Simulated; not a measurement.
# C_Si (0) in a 64-atom cell of Si (Fd-3m)

Aim: the structure, spin and electronic states of C_Si in Si (Fd-3m) with charge 0. The model is a cell of 64 host atoms with 1 Si taken out and 1 C put in.

Method: plane-wave PAW DFT, PBE; relaxation and single points of a defect supercell.

### 1. Set-up

The cell holds 64 atoms: 63 Si and 1 C. Its edges and angles: a = 10.939 Å, b = 10.939 Å, c = 10.939 Å, α = 90.0°, β = 90.0°, γ = 90.0°. It derives from Si (space group Fd-3m). Nearest the centre at fractional (0.500, 0.500, 0.500): C57 at 0.00 Å, Si23 at 2.37 Å, Si38 at 2.37 Å, Si16 at 2.37 Å, Si61 at 2.37 Å, Si60 at 3.87 Å, Si19 at 3.87 Å, Si12 at 3.87 Å.

Structure file:

```xyz
64
Lattice="10.9391 0.0000 0.0000 0.0000 10.9391 0.0000 0.0000 0.0000 10.9391" Properties=species:S:1:pos:R:3 pbc="T T T"
Si    0.0000    0.0000    0.0000
Si    0.0000    2.7348    2.7348
Si    2.7348    0.0000    2.7348
Si    2.7348    2.7348    0.0000
Si    1.3674    1.3674    1.3674
Si    1.3674    4.1022    4.1022
Si    4.1022    1.3674    4.1022
Si    4.1022    4.1022    1.3674
Si    0.0000    0.0000    5.4695
Si    0.0000    2.7348    8.2043
Si    2.7348    0.0000    8.2043
Si    2.7348    2.7348    5.4695
Si    1.3674    1.3674    6.8369
Si    1.3674    4.1022    9.5717
Si    4.1022    1.3674    9.5717
Si    4.1022    4.1022    6.8369
Si    0.0000    5.4695    0.0000
Si    0.0000    8.2043    2.7348
Si    2.7348    5.4695    2.7348
Si    2.7348    8.2043    0.0000
Si    1.3674    6.8369    1.3674
Si    1.3674    9.5717    4.1022
Si    4.1022    6.8369    4.1022
Si    4.1022    9.5717    1.3674
Si    0.0000    5.4695    5.4695
Si    0.0000    8.2043    8.2043
Si    2.7348    5.4695    8.2043
Si    2.7348    8.2043    5.4695
Si    1.3674    6.8369    6.8369
Si    1.3674    9.5717    9.5717
Si    4.1022    6.8369    9.5717
Si    4.1022    9.5717    6.8369
Si    5.4695    0.0000    0.0000
Si    5.4695    2.7348    2.7348
Si    8.2043    0.0000    2.7348
Si    8.2043    2.7348    0.0000
Si    6.8369    1.3674    1.3674
Si    6.8369    4.1022    4.1022
Si    9.5717    1.3674    4.1022
Si    9.5717    4.1022    1.3674
Si    5.4695    0.0000    5.4695
Si    5.4695    2.7348    8.2043
Si    8.2043    0.0000    8.2043
Si    8.2043    2.7348    5.4695
Si    6.8369    1.3674    6.8369
Si    6.8369    4.1022    9.5717
Si    9.5717    1.3674    9.5717
Si    9.5717    4.1022    6.8369
Si    5.4695    5.4695    0.0000
Si    5.4695    8.2043    2.7348
Si    8.2043    5.4695    2.7348
Si    8.2043    8.2043    0.0000
Si    6.8369    6.8369    1.3674
Si    6.8369    9.5717    4.1022
Si    9.5717    6.8369    4.1022
Si    9.5717    9.5717    1.3674
C     5.4695    5.4695    5.4695
Si    5.4695    8.2043    8.2043
Si    8.2043    5.4695    8.2043
Si    8.2043    8.2043    5.4695
Si    6.8369    6.8369    6.8369
Si    6.8369    9.5717    9.5717
Si    9.5717    6.8369    9.5717
Si    9.5717    9.5717    6.8369
```

Screening for the image-charge correction: ε∞ = 12.98, ε0 = 12.98, from a response run on this crystal (DFPT, PBE) at that run's own cell.

The cell's shortest repeat is 10.9 Å.

The run is spin-polarised, with the moment locked to 2 μB.

### 2. Relaxing the atoms, PBE

Each atom starts 0.03 Å or so off its site in a random direction: a symmetric start keeps its symmetry, and would miss off-centre moves and Jahn–Teller distortions. Forces are taken at the zone centre alone. The moment is locked at 2 μB to get this spin state; other moments, where tried, are runs of their own.

File q0_M2.relax_smeared/input.yaml:

```yaml
crystal:
  lattice:
    - [5.46954298, 0.0, 0.0]
    - [0.0, 5.46954298, 0.0]
    - [0.0, 0.0, 5.46954298]
  atoms:
    - { symbol: Si, position: [0.0, 0.0, 0.0] }
    - { symbol: Si, position: [0.0, 0.5, 0.5] }
    - { symbol: Si, position: [0.5, 0.0, 0.5] }
    - { symbol: Si, position: [0.5, 0.5, 0.0] }
    - { symbol: Si, position: [0.25, 0.25, 0.25] }
    - { symbol: Si, position: [0.25, 0.75, 0.75] }
    - { symbol: Si, position: [0.75, 0.25, 0.75] }
    - { symbol: Si, position: [0.75, 0.75, 0.25] }
  supercell: [2, 2, 2]
  defects: [{ substitution: { at: 56, symbol: C } }]
basis:
  ecutwfc: 420
  xc_grid: 2
hamiltonian:
  xc: pbe
  pseudopotentials: { kind: paw, paw: { folder: soft_1 } }
kpoints:
  mp_grid: { grid: [1, 1, 1] }
magnetization:
  spin_polarized: true
  initial_magnetization: 2
  spin_locking: { lock_magnetization: hard }
scf:
  occupations: { method: fermi_dirac, width: 0.01 }
  max_iter: 60
output:
  forces: true
  charged_corrections: { epsilon: 12.98, static_epsilon: 12.98 }
relax:
  f_tol: 0.008
  max_steps: 80
  random_displacement: { amplitude: 0.03, seed: 6 }
checkpoint:
  write: "../q0_M2.relax_smeared.run"
  compress: false
  write_wavefunctions: true
  write_every: 100000
```

Command:

```bash
dft run input.yaml --threads 4 --pin off --max-ram 7536MiB --backend cpu --events-out ev --progress --plain --runs-dir out
```

Numbers of over 12 decimals in the logs are rounded to 6 here.

The log of the run:

```text
[... repeated set-up lines and file paths are left out, and long positions are rounded to six places ...]
Engine: dft, aarch64-unknown-linux-gnu
Pseudopotentials: kind: paw
Pseudopotential: Si, paw, valence charge 4, recommended cutoff 420 eV (normal), soft_1/Si.paw
Pseudopotential: C, paw, valence charge 4, recommended cutoff 420 eV (normal), soft_1/C.paw
Functional definition: PBE
  parameter kappa = 0.804
  parameter beta = 0.066725
  exchange = pbe_x(kappa = kappa, mu = beta*pi^2/3)
  correlation = pbe_c(beta = beta)
Crystal: 64 atoms, lattice volume = 1309.010 Å³
Basis set: ecut = 420 eV, 25677 PW (Γ), exchange–correlation on 150×150×150 points (8 copies of the dense FFT grid, shifted against one another)
Bands: 193, of which v1, the nominal top of the filled ones, is band 128 counted from 1 (127 counted from 0)
Symmetry: 1 space group operations
k-points: 1
Non-local potential: Si, projectors of the file, l = 0: 2, l = 1: 2, l = 2: 1
Non-local potential: C, projectors of the file, l = 0: 2, l = 1: 2, l = 2: 1
PAW form: soft (Blöchl's): semilocal exchange-correlation on the pseudo side does not see the compensation charge
PAW one-centre angular grid: Si, 110 points (default); XC on 64 Gauss nodes
PAW one-centre angular grid: C, 110 points (default); XC on 64 Gauss nodes
Initial density: superposition of atomic densities (chi_scale 0.1, normalization cell, long waves kept (reshape's long-wave potential 0.19 eV rms))
Starting moments: Σ|m| = 2 μB on 64 of 64 sites
Initial wavefunctions: pseudopotential atomic-orbital guess
Functional: x = pbe(κ = 0.804, μ = 0.219515), c = pbe(β = 0.066725)
SCF iter   1: F=—  HF=-40302.311970 eV  |F-HF|=—  |Δ(HF+E_count)|=         —  Δρ=2.34e-2 (↑2.34e-2 ↓2.33e-2)  dr2=2.84e1  dr2_m=1.24e-2  M=2.000 μB ∫|m|=2.000 μB  β_m=0.30  ethr=3.10e-3  ⟨swp⟩=7.0  Hψ=1936  notcnv=0  defer=53
preconditioner: auto → Resta (q_TF=auto, 2.079 Å⁻¹)  ε∞=5.2  [insulator: Δε(μ)=0.048 eV  Ē_g=8.008 eV  σ=0.010 eV  W_gap=0.84  n_scr=202 (ndim 8)  ℏωp=16.4 eV  f_vac=0.000  D(μ)=16.00/eV (n_scr^D=80)  ε∞_Penn≈5.2]
spin=Collinear: Resta preconditioning applied to the charge; magnetization (m = ρ↑ − ρ↓) channel mixes plain (no charge-response kernel on spin).
SCF iter   2: F=—  HF=-40299.476523 eV  |F-HF|=—  |Δ(HF+E_count)|=    2.84e0  Δρ=1.76e-2 (↑1.76e-2 ↓1.74e-2)  dr2=1.55e1  dr2_m=5.71e-3  M=2.000 μB ∫|m|=2.003 μB  β_m=0.65  ethr=3.10e-3  ⟨swp⟩=1.0  Hψ=444  notcnv=0  defer=61
SCF iter   3: F=—  HF=-40296.394081 eV  |F-HF|=—  |Δ(HF+E_count)|=    3.08e0  Δρ=4.84e-3 (↑4.70e-3 ↓4.84e-3)  dr2=2.63e0  dr2_m=1.26e-3  M=2.000 μB ∫|m|=2.048 μB  β_m=0.55  ethr=3.10e-3  ⟨swp⟩=2.0  Hψ=528  notcnv=0  defer=61
SCF iter   4: F=—  HF=-40296.078748 eV  |F-HF|=—  |Δ(HF+E_count)|=   3.15e-1  Δρ=1.21e-3 (↑1.21e-3 ↓1.18e-3)  dr2=9.43e-2  dr2_m=6.79e-5  M=2.000 μB ∫|m|=2.063 μB  β_m=0.68  ethr=1.03e-3  ⟨swp⟩=3.0  Hψ=702  notcnv=0  defer=108
SCF iter   5: F=—  HF=-40296.147604 eV  |F-HF|=—  |Δ(HF+E_count)|=   6.89e-2  Δρ=4.76e-4 (↑4.76e-4 ↓4.76e-4)  dr2=1.51e-2  dr2_m=7.24e-6  M=2.000 μB ∫|m|=2.066 μB  β_m=0.84  ethr=3.69e-5  ⟨swp⟩=3.0  Hψ=507  notcnv=0  defer=108
SCF iter   6: F=—  HF=-40296.170121 eV  |F-HF|=—  |Δ(HF+E_count)|=   2.25e-2  Δρ=7.96e-5 (↑7.77e-5 ↓7.96e-5)  dr2=5.39e-4  dr2_m=1.00e-6  M=2.000 μB ∫|m|=2.070 μB  β_m=0.90  ethr=5.91e-6  ⟨swp⟩=2.5  Hψ=561  notcnv=0  defer=108
SCF iter   7: F=—  HF=-40296.170277 eV  |F-HF|=—  |Δ(HF+E_count)|=   1.56e-4  Δρ=2.27e-5 (↑2.27e-5 ↓2.14e-5)  dr2=4.90e-5  dr2_m=6.41e-8  M=2.000 μB ∫|m|=2.070 μB  β_m=0.89  ethr=2.11e-7  ⟨swp⟩=2.0  Hψ=654  notcnv=0  defer=108
SCF iter   8: F=—  HF=-40296.170312 eV  |F-HF|=—  |Δ(HF+E_count)|=   3.57e-5  Δρ=5.21e-6 (↑5.21e-6 ↓4.85e-6)  dr2=2.77e-6  dr2_m=1.10e-8  M=2.000 μB ∫|m|=2.070 μB  β_m=0.90  ethr=1.92e-8  ⟨swp⟩=2.0  Hψ=534  notcnv=0  defer=108
SCF iter   9: F=-40296.170315 eV  HF=-40296.170315 eV  |F-HF|=8.51e-8  |Δ(HF+E_count)|=   2.28e-6  Δρ=1.40e-6 (↑1.40e-6 ↓1.39e-6)  dr2=2.30e-7  dr2_m=1.93e-9  M=2.000 μB ∫|m|=2.070 μB  ethr=6.25e-10  ⟨swp⟩=4.0  Hψ=978  notcnv=0
SCF 1 converged in 9 iterations: F = -40296.170315 eV  dr2 = 2.30e-7
  greatest PAW one-centre occupation: 0.693 electrons in one spin orbital (limit 2), on the C atom at site 56 (counted from 0), in its partial waves of l = 0
relax step   1: F+E_penalty+E_count = -40296.17031468 eV  Δ(F+E_penalty+E_count) = +0.000e0 eV  max|allowed force component| = 1.532e0 eV/Å  Δτ_max = 0.0000 Å  (9 SCF iters, dr2 threshold 1.60e-6 eV, accepted)
[... the SCF cycles and remarks between the steps are left out from here to the last step ...]
relax step   2: F+E_penalty+E_count = -40297.84868139 eV  Δ(F+E_penalty+E_count) = -1.678e0 eV  max|allowed force component| = 8.240e-1 eV/Å  Δτ_max = 0.1996 Å  (6 SCF iters, dr2 threshold 1.00e-4 eV, accepted)
relax step   3: F+E_penalty+E_count = -40298.32489943 eV  Δ(F+E_penalty+E_count) = -4.762e-1 eV  max|allowed force component| = 3.125e-1 eV/Å  Δτ_max = 0.1963 Å  (6 SCF iters, dr2 threshold 4.24e-5 eV, accepted)
relax step   4: F+E_penalty+E_count = -40298.34533934 eV  Δ(F+E_penalty+E_count) = -2.044e-2 eV  max|allowed force component| = 1.005e-1 eV/Å  Δτ_max = 0.0368 Å  (6 SCF iters, dr2 threshold 1.40e-5 eV, accepted)
relax step   5: F+E_penalty+E_count = -40298.35440699 eV  Δ(F+E_penalty+E_count) = -9.068e-3 eV  max|allowed force component| = 2.332e-2 eV/Å  Δτ_max = 0.0095 Å  (7 SCF iters, dr2 threshold 1.04e-6 eV, accepted)
relax step   6: F+E_penalty+E_count = -40298.35474170 eV  Δ(F+E_penalty+E_count) = -3.347e-4 eV  max|allowed force component| = 9.432e-3 eV/Å  Δτ_max = 0.0023 Å  (7 SCF iters, accepted)
SCF iter   1: F=—  HF=-40298.355458 eV  |F-HF|=—  |Δ(HF+E_count)|=         —  Δρ=2.39e-5 (↑2.22e-5 ↓2.39e-5)  dr2=2.48e-5  dr2_m=2.27e-7  M=2.000 μB ∫|m|=2.100 μB  β_m=0.30  ethr=1.40e-7  ⟨swp⟩=4.0  Hψ=907  notcnv=0  defer=107
SCF iter   2: F=—  HF=-40298.354833 eV  |F-HF|=—  |Δ(HF+E_count)|=   6.24e-4  Δρ=1.74e-5 (↑1.60e-5 ↓1.74e-5)  dr2=1.17e-5  dr2_m=1.31e-7  M=2.000 μB ∫|m|=2.100 μB  β_m=0.65  ethr=9.71e-9  ⟨swp⟩=1.0  Hψ=444  notcnv=0  defer=107
SCF iter   3: F=—  HF=-40298.354833 eV  |F-HF|=—  |Δ(HF+E_count)|=   9.78e-7  Δρ=3.38e-6 (↑3.19e-6 ↓3.38e-6)  dr2=6.25e-7  dr2_m=8.22e-9  M=2.000 μB ∫|m|=2.100 μB  β_m=0.66  ethr=4.56e-9  ⟨swp⟩=3.0  Hψ=555  notcnv=0  defer=107
SCF iter   4: F=—  HF=-40298.354832 eV  |F-HF|=—  |Δ(HF+E_count)|=   1.32e-8  Δρ=9.73e-7 (↑9.73e-7 ↓9.53e-7)  dr2=7.59e-8  dr2_m=1.59e-9  M=2.000 μB ∫|m|=2.100 μB  β_m=0.67  ethr=2.44e-10  ⟨swp⟩=2.0  Hψ=535  notcnv=0  defer=107
iter 5 did not close the SCF: its close was put off for a magnetic moment that had not settled (scf_convergence_deferred on its scf_iter line)
SCF iter   5: F=-40298.354833 eV  HF=-40298.354833 eV  |F-HF|=3.86e-9  |Δ(HF+E_count)|=   6.21e-9  Δρ=3.68e-7 (↑3.68e-7 ↓3.56e-7)  dr2=8.05e-9  dr2_m=4.10e-10  M=2.000 μB ∫|m|=2.100 μB  β_m=0.83  ethr=2.50e-11  ⟨swp⟩=4.0  Hψ=957  notcnv=0
SCF iter   6: F=-40298.354833 eV  HF=-40298.354833 eV  |F-HF|=2.91e-10  |Δ(HF+E_count)|=   5.89e-9  Δρ=1.01e-7 (↑1.01e-7 ↓9.69e-8)  dr2=7.91e-10  dr2_m=2.99e-11  M=2.000 μB ∫|m|=2.100 μB  ethr=3.14e-12  ⟨swp⟩=1.0  Hψ=932  notcnv=0
SCF 7 converged in 6 iterations: F = -40298.354833 eV  dr2 = 7.91e-10
relax step   7: F+E_penalty+E_count = -40298.35483251 eV  Δ(F+E_penalty+E_count) = -9.082e-5 eV  max|allowed force component| = 1.612e-3 eV/Å  Δτ_max = 0.0012 Å  (6 SCF iters, accepted)
NSCF: frozen V_eff on 1 k-points
the band table was solved once a step of the walk had ended and its energy, with any forces and stress, was formed, with the checks that follow a solve (2320 applications of the Hamiltonian). They found nothing against the state; [...]
SCF converged after 6 iterations
Stability checked in part: among states of this total moment the steps that led to this state did not find it unstable. No probe was made; neither looks for a lower state of another moment (fixed_total_moment; see scf.lower_state_search)
Magnetization: 2.0000 μB (129.0000 up, 127.0000 down)
Absolute magnetization: 2.1040 μB (∫|ρ↑−ρ↓|, with the PAW one-centre terms)
Spin contamination: 0.0014 ħ² per cell (⟨S²⟩ above its minimum at these occupations)
Per-site moments (μB) at R_I (Å): [(0.00894287, 0.976167), (0.00883047, 0.974851), (0.00904374, 0.974795), [... 61 left out ...]
Free energy (F): -40298.354833 eV
Harris-Foulkes:  -40298.354833 eV  (|F-HF|=2.91e-10)
Internal energy: -40298.354034 eV  (E = F + TS)
E sigma→0 (E₀):  -40298.354433 eV
Entropy (-TS):   -0.000799 eV (-0.012 meV/atom)
Fermi energy:    6.272360 (↑ 6.570716, ↓ 6.003095) eV
--- Per-component energies (eV) ---
  E_band       = 248.717499
  E_kinetic    = 2625.412749
  E_local      = -1769.230144  (includes V_loc(G=0)·N_el)
  E_nonlocal   = 1443.192605
  E_hartree    = 549.594194
  E_xc         = -3583.932421
  E_vxc        = -3040.876772  (∫ρ·V_xc dr)
  E_paw        = -32329.123480  (= ΣΔE_a)
  E_vpaw       = -108.971613  (= ΣTr[D̂ρ^β])
  E_aug_tail   = 0.002342  (compensation charges beyond the density's cutoff)
  E_ewald      = -7234.269880
  E_smearing   = -0.000799  (= −TS)
  E_closure    = 0.000000  (closes the sum)
  Σ components = -40298.354833   (vs F -40298.354833, Δ=0.00e0)
--- Forces (eV/Å), atoms counted from 1 ---
  atom   1  Si     0.00019861    -0.00019607     0.00017014
  atom   2  Si     0.00029425     0.00054080     0.00026819
  [... 9 atoms left out ...]
  atom  12  Si     0.00029466     0.00029022    -0.00049092
  [... 3 atoms left out ...]
  atom  16  Si    -0.00128642    -0.00043166     0.00085920
  [... 2 atoms left out ...]
  atom  19  Si     0.00001192    -0.00037604     0.00004555
  [... 3 atoms left out ...]
  atom  23  Si    -0.00031317    -0.00063487     0.00019076
  [... 4 atoms left out ...]
  atom  28  Si     0.00011976    -0.00066219    -0.00029089
  [... 9 atoms left out ...]
  atom  38  Si     0.00048250    -0.00062362    -0.00066024
  [... 3 atoms left out ...]
  atom  42  Si     0.00063422     0.00043992     0.00023617
  [... 1 atom left out ...]
  atom  44  Si     0.00015092    -0.00019290    -0.00065038
  [... 12 atoms left out ...]
  atom  57  C      0.00064589     0.00161152     0.00013470
  [... 3 atoms left out ...]
  atom  61  Si    -0.00068189    -0.00051873    -0.00020094
  [... 3 atoms left out ...]
  max |Σ_I F_I| component: 9.14e-7 eV/Å
--- Band table (eV) ---
  k-point 0 ↑: bands = ["-6.5914", "-5.6377", "-4.7694", "-4.7693", [... 185 left out ...] "10.5409", "10.6414", "10.6415", "10.6430"]
  k-point 0 ↓: bands = ["-6.5165", "-5.6052", "-4.7354", "-4.7353", [... 185 left out ...] "10.5810", "10.6753", "10.6753", "10.6801"]
--- Relaxed structure (7 steps of the walk, 7 accepted, 0 SCFs on fresh bases) ---
  F+E_penalty+E_count = -40298.35483251 eV   max|allowed force component| = 1.612e-3 eV/Å
  atoms:
    - { symbol: Si, position: [5.1843718088311014e-5, 0.000351, -0.000103] }
    - { symbol: Si, position: [-0.000880, 0.250692, 0.250274] }
    [... 9 atoms left out ...]
    - { symbol: Si, position: [0.256599, 0.256847, 0.500642] }
    [... 3 atoms left out ...]
    - { symbol: Si, position: [0.393352, 0.392252, 0.606603] }
    [... 2 atoms left out ...]
    - { symbol: Si, position: [0.256618, 0.501054, 0.256427] }
    [... 3 atoms left out ...]
    - { symbol: Si, position: [0.393347, 0.607041, 0.391834] }
    [... 4 atoms left out ...]
    - { symbol: Si, position: [0.256362, 0.744065, 0.498919] }
    [... 9 atoms left out ...]
    - { symbol: Si, position: [0.607848, 0.392521, 0.392110] }
    [... 3 atoms left out ...]
    - { symbol: Si, position: [0.499310, 0.256832, 0.743337] }
    [... 1 atom left out ...]
    - { symbol: Si, position: [0.743581, 0.256836, 0.499430] }
    [... 12 atoms left out ...]
    - { symbol: C, position: [0.499784, 0.500580, 0.500165] }
    [... 3 atoms left out ...]
    - { symbol: Si, position: [0.608123, 0.607037, 0.606613] }
    [... 3 atoms left out ...]
```

The job ended after 78 s (4 threads of Arm Neoverse V1, shared host; peak memory 1.7 GiB; 5.1 min of CPU time).

The steps of the relaxation:

```
step  energy less that of the first step (eV)  largest force component (eV/Å)
   1                                   0.0000                          1.5320
   2                                  -1.6784                          0.8240
   3                                  -2.1546                          0.3125
   4                                  -2.1750                          0.1005
   5                                  -2.1841                          0.0233
   6                                  -2.1844                          0.0094
   7                                  -2.1845                          0.0016
```

The atoms that moved most (Å, from the sites as typed, ahead of the random displacement, the mean shift of all atoms taken out):

```
atom      dx      dy      dz  length
Si16   0.197   0.189  -0.197   0.336
Si23   0.197  -0.196   0.189   0.336
Si61  -0.189  -0.197  -0.196   0.336
Si38  -0.192   0.192   0.192   0.332
Si51  -0.075  -0.002   0.075   0.106
Si44  -0.074   0.075  -0.002   0.105
Si34   0.002   0.074   0.075   0.105
Si60  -0.075  -0.068   0.012   0.102
```

The largest force component ends at 0.0016 eV/Å, within the tolerance of 0.008 eV/Å. The energy fell by 2.18 eV, counted from the randomly displaced start.

Neighbours of C57 at the end:

```csv
atom,distance (Å)
Si16,2.029
Si23,2.029
Si61,2.029
Si38,2.047
Si27,3.766
Si19,3.766
Si28,3.766
Si59,3.766
Si12,3.766
Si42,3.766
Si58,3.766
Si60,3.766
Si50,3.766
Si51,3.771
Si44,3.771
Si34,3.771
```

(Part 1 of 2 ends here.)

[Logs are printed without paths, hosts, clocks, repeated set-up lines and the standing remarks that a program may print on its own settings, such as how far it seeks lower states.]

[Hosts, paths, dates, database ids (printed as entryN), source tags and the programs' standing remarks are cut or masked in the printed files.]

[A defect's name tells the site on which it was built; relaxed atoms can leave that site.]

[For some hosts the program warned that the k-mesh of the response run may be too coarse for force constants and the static dielectric constant; such warnings are not shown here.]
